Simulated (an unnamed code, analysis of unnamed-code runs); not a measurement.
# V_C (0) in a 54-atom cell of SiC (F-43m), part 2 of 2

How does the lattice of SiC (F-43m) respond to V_C at charge 0, and which states lie at the filling edge? The model is a cell of 54 host atoms with 1 C taken out.

unnamed code; plane-wave PAW DFT, PBE; relaxation and single points of a defect supercell.

So far: Starting point; Relaxing the atoms, PBE.

## (3) Levels and charges at this geometry

Level of this step: plane-wave PAW DFT, PBE; single point of a neutral defect supercell on the structure relaxed with PBE; PAW set soft_1 (unnamed code).

Defect states can disperse in a cell of this size, so the energy is taken again at a 2×2×2 shifted mesh, on the relaxed structure. This run also reports how far each state near the gap is spread, and the spin density at the nuclei.

The sampling is now a 2×2×2 shifted mesh.

File q0_M2.point/input.yaml:

```yaml
crystal:
  checkpoint: "../q0_M2.relax_smeared.run"
  host: checkpoint
basis:
  ecutwfc: 420
  xc_grid: 2
hamiltonian:
  xc: pbe
  pseudopotentials: { kind: paw, paw: { folder: soft_1 } }
kpoints:
  mp_grid: { grid: [2, 2, 2], shift: [0.5, 0.5, 0.5] }
magnetization:
  spin_polarized: true
  initial_magnetization: 2
  spin_locking: { lock_magnetization: hard }
scf:
  occupations: { method: fermi_dirac, width: 0.01 }
  max_iter: 100
output:
  forces: true
  eigenvalues: true
  charged_corrections:
    epsilon: 7.06
    static_epsilon: 10.43
    defect_position: [0.416667, 0.416667, 0.416667]
  eigenstates: { localisation: true }
  populations: true
  efg: {}
  band_densities: [{ bands: [v1, v1] }, { bands: [c1, c1] }]
  write_density: true
  write_potential: true
  volumetric_format: npy
checkpoint:
  read: "../q0_M2.relax_smeared.run"
  write: "../q0_M2.point.run"
  compress: false
  write_wavefunctions: false
  write_every: 100000
```

Run with:

```console
$ dft run input.yaml --threads 4 --pin off --max-ram 7536MiB --backend cpu --events-out ev --progress --plain --runs-dir out
```

Numbers of over 12 decimals in the logs are rounded to 6 here.

Log:

```text
[...]
crystal.checkpoint: the structure is that of <dir>, a `relax` run, at its step 18: its result, under pbe at a charge of 0 e; 53 atoms read, 0 with a starting moment; crystal.structure_sha256 for this input is
[...]
Crystal: 53 atoms, lattice volume = 566.950 Å³
Basis set: ecut = 420 eV, 11017 PW (Γ), exchange–correlation on 128×128×128 points (8 copies of the dense FFT grid, shifted against one another)
Bands: 160, of which v1, the nominal top of the filled ones, is band 106 counted from 1 (105 counted from 0)
Symmetry: 1 space group operations
[...]
k-points: 4 of 8 (time reversal used)
[...]
Stability of the state it starts from, as read at its close in the collinear treatment: not read negative (Ritz values of 1 − χ₀K, real part plus size of imaginary part, from 0.89 to 1.7, by its mixing steps under no symmetry); [...]
Starting moments: Σ|m| = 2 μB on 53 of 53 sites; this step starts from the density that it was given
[...]
iter 1 solved again at ethr=4.20e-4 eV; its pass at ethr=3.10e-3 eV (dr2=8.90e-1 eV) is discarded
[...]
SCF iter   9: F=-23697.828540 eV  HF=-23697.828540 eV  |F-HF|=1.24e-9  |Δ(HF+E_count)|=   7.82e-9  Δρ=3.18e-7 (↑2.86e-7 ↓3.18e-7)  dr2=2.20e-9  dr2_m=1.33e-10  M=2.000 μB ∫|m|=2.037 μB  ethr=7.19e-12  ⟨swp⟩=8.0  Hψ=6256  notcnv=0
SCF 1 converged in 9 iterations: F = -23697.828540 eV  dr2 = 2.20e-9
[...]
SCF converged after 9 iterations
[...]
Magnetization: 2.0000 μB (107.0000 up, 105.0000 down)
Absolute magnetization: 2.0383 μB (∫|ρ↑−ρ↓|, with the PAW one-centre terms)
[...]
Per-site moments (μB) at R_I (Å): [(0.00107525, 0.780789), (0.00138826, 0.779322), (0.00940765, 0.778550), [... 50 left out ...]
Free energy (F): -23697.828540 eV
[...]
Internal energy: -23697.828539 eV  (E = F + TS)
E sigma→0 (E₀):  -23697.828540 eV
Entropy (-TS):   -0.000000 eV (-0.000 meV/atom)
Fermi energy:    10.838525 (↑ 10.990333, ↓ 9.800540) eV
[...]
--- Forces (eV/Å), atoms counted from 1 ---
  atom   1  Si    -0.03178424    -0.03149647    -0.06782085
  atom   2  C      0.02391646     0.02429879    -0.00436192
  [... 7 atoms left out ...]
  atom  10  C      0.03669461    -0.01797900     0.15043506
  [... 1 atom left out ...]
  atom  12  C      0.13810706     0.20115712     0.24113066
  [... 11 atoms left out ...]
  atom  24  C      0.20173504     0.13545651     0.24250769
  [... 2 atoms left out ...]
  atom  27  Si     0.23032034     0.23315602     0.13857625
  atom  28  Si    -0.27298352    -0.27700388    -0.70577393
  atom  29  C     -0.03093760    -0.03014810    -0.21103306
  [... 1 atom left out ...]
  atom  31  C      0.04662811    -0.09142727     0.02713735
  atom  32  Si    -0.73844889    -0.26936151     0.31827843
  [... 10 atoms left out ...]
  atom  43  C     -0.09172584     0.04703968     0.02702731
  atom  44  Si    -0.26929936    -0.74164674     0.32251294
  [... 9 atoms left out ...]
  max |Σ_I F_I| component: 8.72e-6 eV/Å
--- PAW observables at the nuclei: V_zz in 10²¹ V/m², potentials from the cell's mean, atoms counted from 1 ---
  [... 18 lines on atoms farther from the defect left out ...]
  atom  10  C  V_zz =    +0.350205   η = 0.6475   by run symmetry: allowed
            electrostatic potential = -418.140093 V   contact ρ = 867.964729 e/Å³   contact ρ_s (e/Å³): all electrons +0.196357, valence +0.218202
  [... 2 lines on atoms farther from the defect left out ...]
  atom  12  C  V_zz =    +1.088642   η = 0.0977   by run symmetry: allowed
[...]
atom  24  C  V_zz =    +1.087402   η = 0.0997   by run symmetry: allowed
[...]
atom  27  Si V_zz =    +2.585180   η = 0.0804   by run symmetry: allowed
[...]
atom  28  Si V_zz =    +3.108339   η = 0.5767   by run symmetry: allowed
[...]
atom  29  C  V_zz =    +0.409108   η = 0.1532   by run symmetry: allowed
[...]
atom  31  C  V_zz =    +1.011478   η = 0.2381   by run symmetry: allowed
[...]
atom  32  Si V_zz =    +3.530491   η = 0.5982   by run symmetry: allowed
[...]
atom  43  C  V_zz =    +1.013616   η = 0.2369   by run symmetry: allowed
[...]
atom  44  Si V_zz =    +3.525463   η = 0.6026   by run symmetry: allowed
[...]
--- Band table (eV; the first three rows and the last of 8) ---
[...]
[... further k-points left out ...]
--- Löwdin populations: 53 sites ---
  site symbol       q [e]    m [muB]
     0     Si      3.0043     0.0043
     1      C      4.9220     0.0042
  [... 7 atoms left out ...]
     9      C      4.9012     0.0384
  [... 1 atom left out ...]
    11      C      4.8836     0.0222
  [... 11 atoms left out ...]
    23      C      4.8837     0.0222
  [... 2 atoms left out ...]
    26     Si      3.3160     0.4438
    27     Si      3.3205     0.2054
    28      C      4.9127     0.0526
  [... 1 atom left out ...]
    30      C      4.8780     0.0057
    31     Si      3.2823     0.2835
  [... 10 atoms left out ...]
    42      C      4.8779     0.0057
    43     Si      3.2824     0.2830
  [... 9 atoms left out ...]
  spilling = 0.009798 (of n_electrons = 212.000000)
--- Band densities, each state counted as filled ---
  window                                       electrons  max residual (eV)  cut levels
  bands: [v1, v1]                    1.000000 + 1.000000             3.4e-4           0
  bands: [c1, c1]                    1.000000 + 1.000000             2.8e-4           0
```

Wall time 64 s (4 threads of Arm Neoverse V2, shared host); peak memory 2.1 GiB.

The column dr2 measures how far the density is from self-consistency, as an energy; F and HF (Harris–Foulkes) agree once it is small.

Under PBE at a 2×2×2 shifted mesh the largest force component on this structure is 0.74 eV/Å, so it isn't at rest in these settings.

States next to the filling edge at the first k-point, on the run's own zero (eigenstates.tsv). The participation number counts the atoms that a state is spread over, of 53; bands count from 0.

```csv
spin,band,energy (eV),occupation,participation,largest share on,share
down,99,8.340,1.00,35.2,C43,0.05
down,100,8.365,1.00,36.9,C53,0.05
down,101,8.456,1.00,36.2,C53,0.05
down,102,8.488,1.00,32.4,C53,0.06
down,103,8.902,1.00,34.6,C6,0.05
down,104,8.919,1.00,34.9,C6,0.05
down,105,11.235,0.00,11.5,Si27,0.24
down,106,11.550,0.00,31.6,Si32,0.09
down,107,11.666,0.00,48.7,Si28,0.03
down,108,11.789,0.00,20.0,Si32,0.13
down,109,11.848,0.00,43.7,Si27,0.07
up,100,8.339,1.00,34.7,C53,0.06
up,101,8.432,1.00,36.3,C53,0.05
up,102,8.461,1.00,32.5,C53,0.06
up,103,8.883,1.00,34.1,C6,0.05
up,104,8.895,1.00,34.2,C6,0.05
up,105,10.648,1.00,8.4,Si27,0.30
up,106,11.143,0.00,10.6,Si32,0.19
up,107,11.550,0.00,39.7,Si28,0.08
up,108,11.563,0.00,46.7,Si44,0.04
up,109,11.732,0.00,47.7,Si27,0.05
up,110,11.821,0.00,18.0,Si28,0.15
```

Under PBE at the first k-point of a 2×2×2 shifted mesh, the highest filled state is spin up, spread over 8 of 53 atoms, and the lowest empty one, 0.49 eV above it, is spin up, spread over 11 of 53 atoms.

Valence electrons by atom (Löwdin), nearest atoms first, with the excess over far atoms of the same element, which can also hold differences between inequivalent host sites (the log counts sites from 0):

```csv
atom,distance from the centre (Å),electrons,excess
Si28,1.80,3.321,0.316
Si44,1.91,3.282,0.278
Si32,1.91,3.282,0.278
Si27,1.99,3.316,0.312
C31,3.04,4.878,-0.042
C43,3.04,4.878,-0.042
C12,3.06,4.884,-0.037
C24,3.06,4.884,-0.036
```

The largest moments in the atoms' spheres: Si27 0.09, Si32 0.06, Si44 0.06, Si28 0.05, C45 0.03, C33 0.03 μB.

Contact couplings A = (2/3) μ0 ge μB gN μN ρs / (2S h), for each element's most abundant magnetic isotope:

```csv
atom,isotope,distance from the centre (Å),contact spin density (e/Å³),A (MHz)
Si27,29Si,1.99,2.43,-160.1
Si32,29Si,1.91,1.95,-128.4
Si44,29Si,1.91,1.95,-128.4
Si28,29Si,1.80,1.64,-107.8
Si19,29Si,4.77,0.358,-23.5
Si7,29Si,4.77,0.358,-23.5
Si3,29Si,4.77,0.357,-23.5
C29,13C,3.11,0.270,22.5
C12,13C,3.06,0.261,21.7
C24,13C,3.06,0.261,21.7
```

Spin density in the ac plane at fractional y = 0.417, through the centre, with atoms of C within 0.45 Å of it.

Values in e/Å³, 13 rows by 16 columns, each cell a mean:
```
0.00 0.00 0.00 0.00 0.00 0.01 0.02 0.01 0.00 0.00 0.00 0.00 0.00 0.00 0.01 0.01
0.00 0.00 0.00 0.00 0.00 0.01 0.01 0.01 0.00 0.00 0.00 0.00 0.00 0.00 0.01 0.01
0.00 0.00 0.01 0.00 0.00 0.01 0.02 0.02 0.00 0.00 0.00 0.00 0.00 0.00 0.00 0.00
0.00 0.01 0.01 0.00 0.00 0.01 0.03 0.02 0.00 0.00 0.00 0.00 0.00 0.00 0.00 0.00
0.00 0.00 0.00 0.00 0.02 0.02 0.01 0.01 0.00 0.00 0.00 0.00 0.00 0.00 0.00 0.00
0.00 0.00 0.00 0.01 0.03 0.05 0.04 0.02 0.00 0.00 0.00 0.00 0.00 0.00 0.00 0.00
0.01 0.01 0.00 0.01 0.02 0.02 0.02 0.03 0.02 0.01 0.01 0.01 0.01 0.00 0.00 0.00
0.03 0.03 0.02 0.01 0.05 0.05 0.01 0.01 0.04 0.04 0.01 0.03 0.03 0.02 0.01 0.02
0.01 0.01 0.01 0.00 0.04 0.11 0.07 0.02 0.03 0.05 0.02 0.01 0.01 0.01 0.01 0.01
0.00 0.00 0.00 0.00 0.00 0.03 0.05 0.03 0.02 0.03 0.01 0.00 0.00 0.00 0.00 0.00
0.00 0.00 0.00 0.00 0.00 0.01 0.01 0.01 0.00 0.00 0.00 0.00 0.00 0.00 0.00 0.00
0.00 0.00 0.00 0.00 0.00 0.00 0.02 0.02 0.00 0.00 0.00 0.00 0.00 0.00 0.00 0.00
0.00 0.00 0.00 0.00 0.00 0.01 0.03 0.01 0.00 0.00 0.00 0.00 0.00 0.00 0.00 0.00
```
Columns run along a (9.3 Å), rows up along c (9.3 Å). Atoms in or near the plane, at fractional coordinates: C at (0.08, 0.08), C at (0.08, 0.42), C at (0.09, 0.75), C at (0.42, 0.08), C at (0.42, 0.75), C at (0.75, 0.09), C at (0.75, 0.42), C at (0.75, 0.75).

Electrostatic potential energy in the ac plane at fractional y = 0.417, through the centre, with atoms of C within 0.45 Å of it. With pseudopotentials it is smooth inside the atoms' cores, unlike the true potential.

Values in eV, 13 rows by 16 columns, each cell a mean:
```
-13   6  10   7 -11 -18   1   9   9  -3 -18  -5   8  10   4 -16
  1   6  12  12   8   1   3  10  12  10   4   2   9  12  11   6
-14 -24   3  11  10  -2 -28  -8  10  11   5 -26 -19   8  11   9
 -6 -36 -21   4  -2  -2 -25 -33   0  -1  -1 -15 -36  -7   2  -2
-10   3   3   5 -16 -21  -3   3   6  -8 -20  -4   4   6   0 -20
 -4   6  12  11   3 -12  -4   9  12   8  -3  -2   8  12  10   0
 -9  -9   9  12  12  10   9  11  12  11   6 -13  -4  11  12   9
-16 -43 -14   7   7  11  12  12   9   4   3 -25 -41  -4   6   5
 -5  -6  -3   2 -13  -6   9  12   8  -7 -14  -1  -7   0  -2 -17
-11   5  11   9  -5 -12   3  11  12   6  -5  -1   9  11   7  -9
  0   3  11  12  10   3   1  10  12  12   6  -4   6  12  12   9
-18 -38  -6   9   8  -5 -37 -17   8   8   3 -34 -32   4   9   8
 -3 -22 -15   2  -9  -4 -16 -24   1  -7  -8  -6 -20  -2  -1 -10
```
Columns run along a (9.3 Å; values clipped at the 3rd and 97th percentile), rows up along c (9.3 Å). Atoms in or near the plane, at fractional coordinates: C at (0.08, 0.08), C at (0.08, 0.42), C at (0.09, 0.75), C at (0.42, 0.08), C at (0.42, 0.75), C at (0.75, 0.09), C at (0.75, 0.42), C at (0.75, 0.75).

Valence density in the ac plane at fractional y = 0.417, through the centre, with atoms of C within 0.45 Å of it. It is the smooth field of the valence electrons, not physical close to the nuclei.

Ten even steps from '0' (0.1 e/Å³) to '9' (1.7 e/Å³), each cell a mean:
```
12222221112222211112211111
11100011111100011111000011
32100001232100001332000002
45310001255310001454200002
58741001379731001489620002
59984101369973111489962112
48996311258996311369984212
24665321135665321235654211
12222221112222211112222211
11100011111100011111000011
32100000111100001332000012
55310000011000001354200002
69741000000000001489620002
69984100000000011489962112
48996311100000111369984212
24665321110000111235664311
12222221111000011112222211
11100011111000011211000111
32100001232100001331000012
45310001354200001454200002
69741001378621001589620002
69984101379963112489952112
48997311269995211369974212
24665421235665321235553211
```
Columns run along a (9.3 Å), rows up along c (9.3 Å). Atoms in or near the plane, at fractional coordinates: C at (0.08, 0.08), C at (0.08, 0.42), C at (0.09, 0.75), C at (0.42, 0.08), C at (0.42, 0.75), C at (0.75, 0.09), C at (0.75, 0.42), C at (0.75, 0.75).

From the caveats of place-levels on the PBE run of this state at a 2×2×2 shifted mesh, each cut to its opening words:

- charge 0 (2 μB): its moments are held at its close (magnetization.spin_locking), by a field of 0.087 eV a Bohr magneton, and its energy and levels are of the state that this [...]

## (4) What came out

- charge: 0
- total moment: 2.00 μB, locked in the input
- energy over the lowest state of this charge, uncorrected: 0.09 eV
- energy gained in the first finished relaxation of this state as set up: 1.73 eV, from the randomly displaced start
- largest displacement from the ideal sites: 0.14 Å
- atoms nearest to the centre: Si 1.80, Si 1.91, Si 1.91, Si 1.99, C 3.04, C 3.04, C 3.06, C 3.06 Å
- highest filled state at the first k-point: spin up, spread over 8 of 53 atoms
- lowest empty state at the first k-point: 0.49 eV above it, spin up, spread over 11 of 53 atoms

At charge 0 the cell relaxes by 1.73 eV from its start (a figure that depends in part on that start) in its first finished relaxation; after the last one (PBE) atoms stand up to 0.14 Å from the ideal sites; at the first k-point the highest filled state is spread over 8 of 53 atoms and the lowest empty one lies 0.49 eV above it. place-levels (PBE) holds charge 0 at 0 μB (lowest) and 2 μB (0.09 eV over the lowest), and puts (+1/0) at 1.56 eV above the valence top, with a gap of 1.37 eV. Another run of this charge, with another spin or start, lies 0.09 eV lower under PBE at a 2×2×2 shifted mesh, a margin that sampling or further relaxation can turn. The energy fell by 1.730 eV from the randomly displaced start; against the sites as typed, Si28 ends farthest off, by 0.14 Å, once the mean shift is taken out. Keep in mind: PBE makes the gap too small and tends to spread out bound carriers; force components of up to 0.74 eV/Å remain in a run at the final settings.

[Logs are printed without paths, hosts, clocks, repeated set-up lines and the standing remarks that a program may print on its own settings, such as how far it seeks lower states.]

[Hosts, paths, dates, database ids (printed as entryN), source tags and the programs' standing remarks are cut or masked in the printed files.]

[A defect's name tells the site on which it was built; relaxed atoms can leave that site.]

[For some hosts the program warned that the k-mesh of the response run may be too coarse for force constants and the static dielectric constant; such warnings are not shown here.]
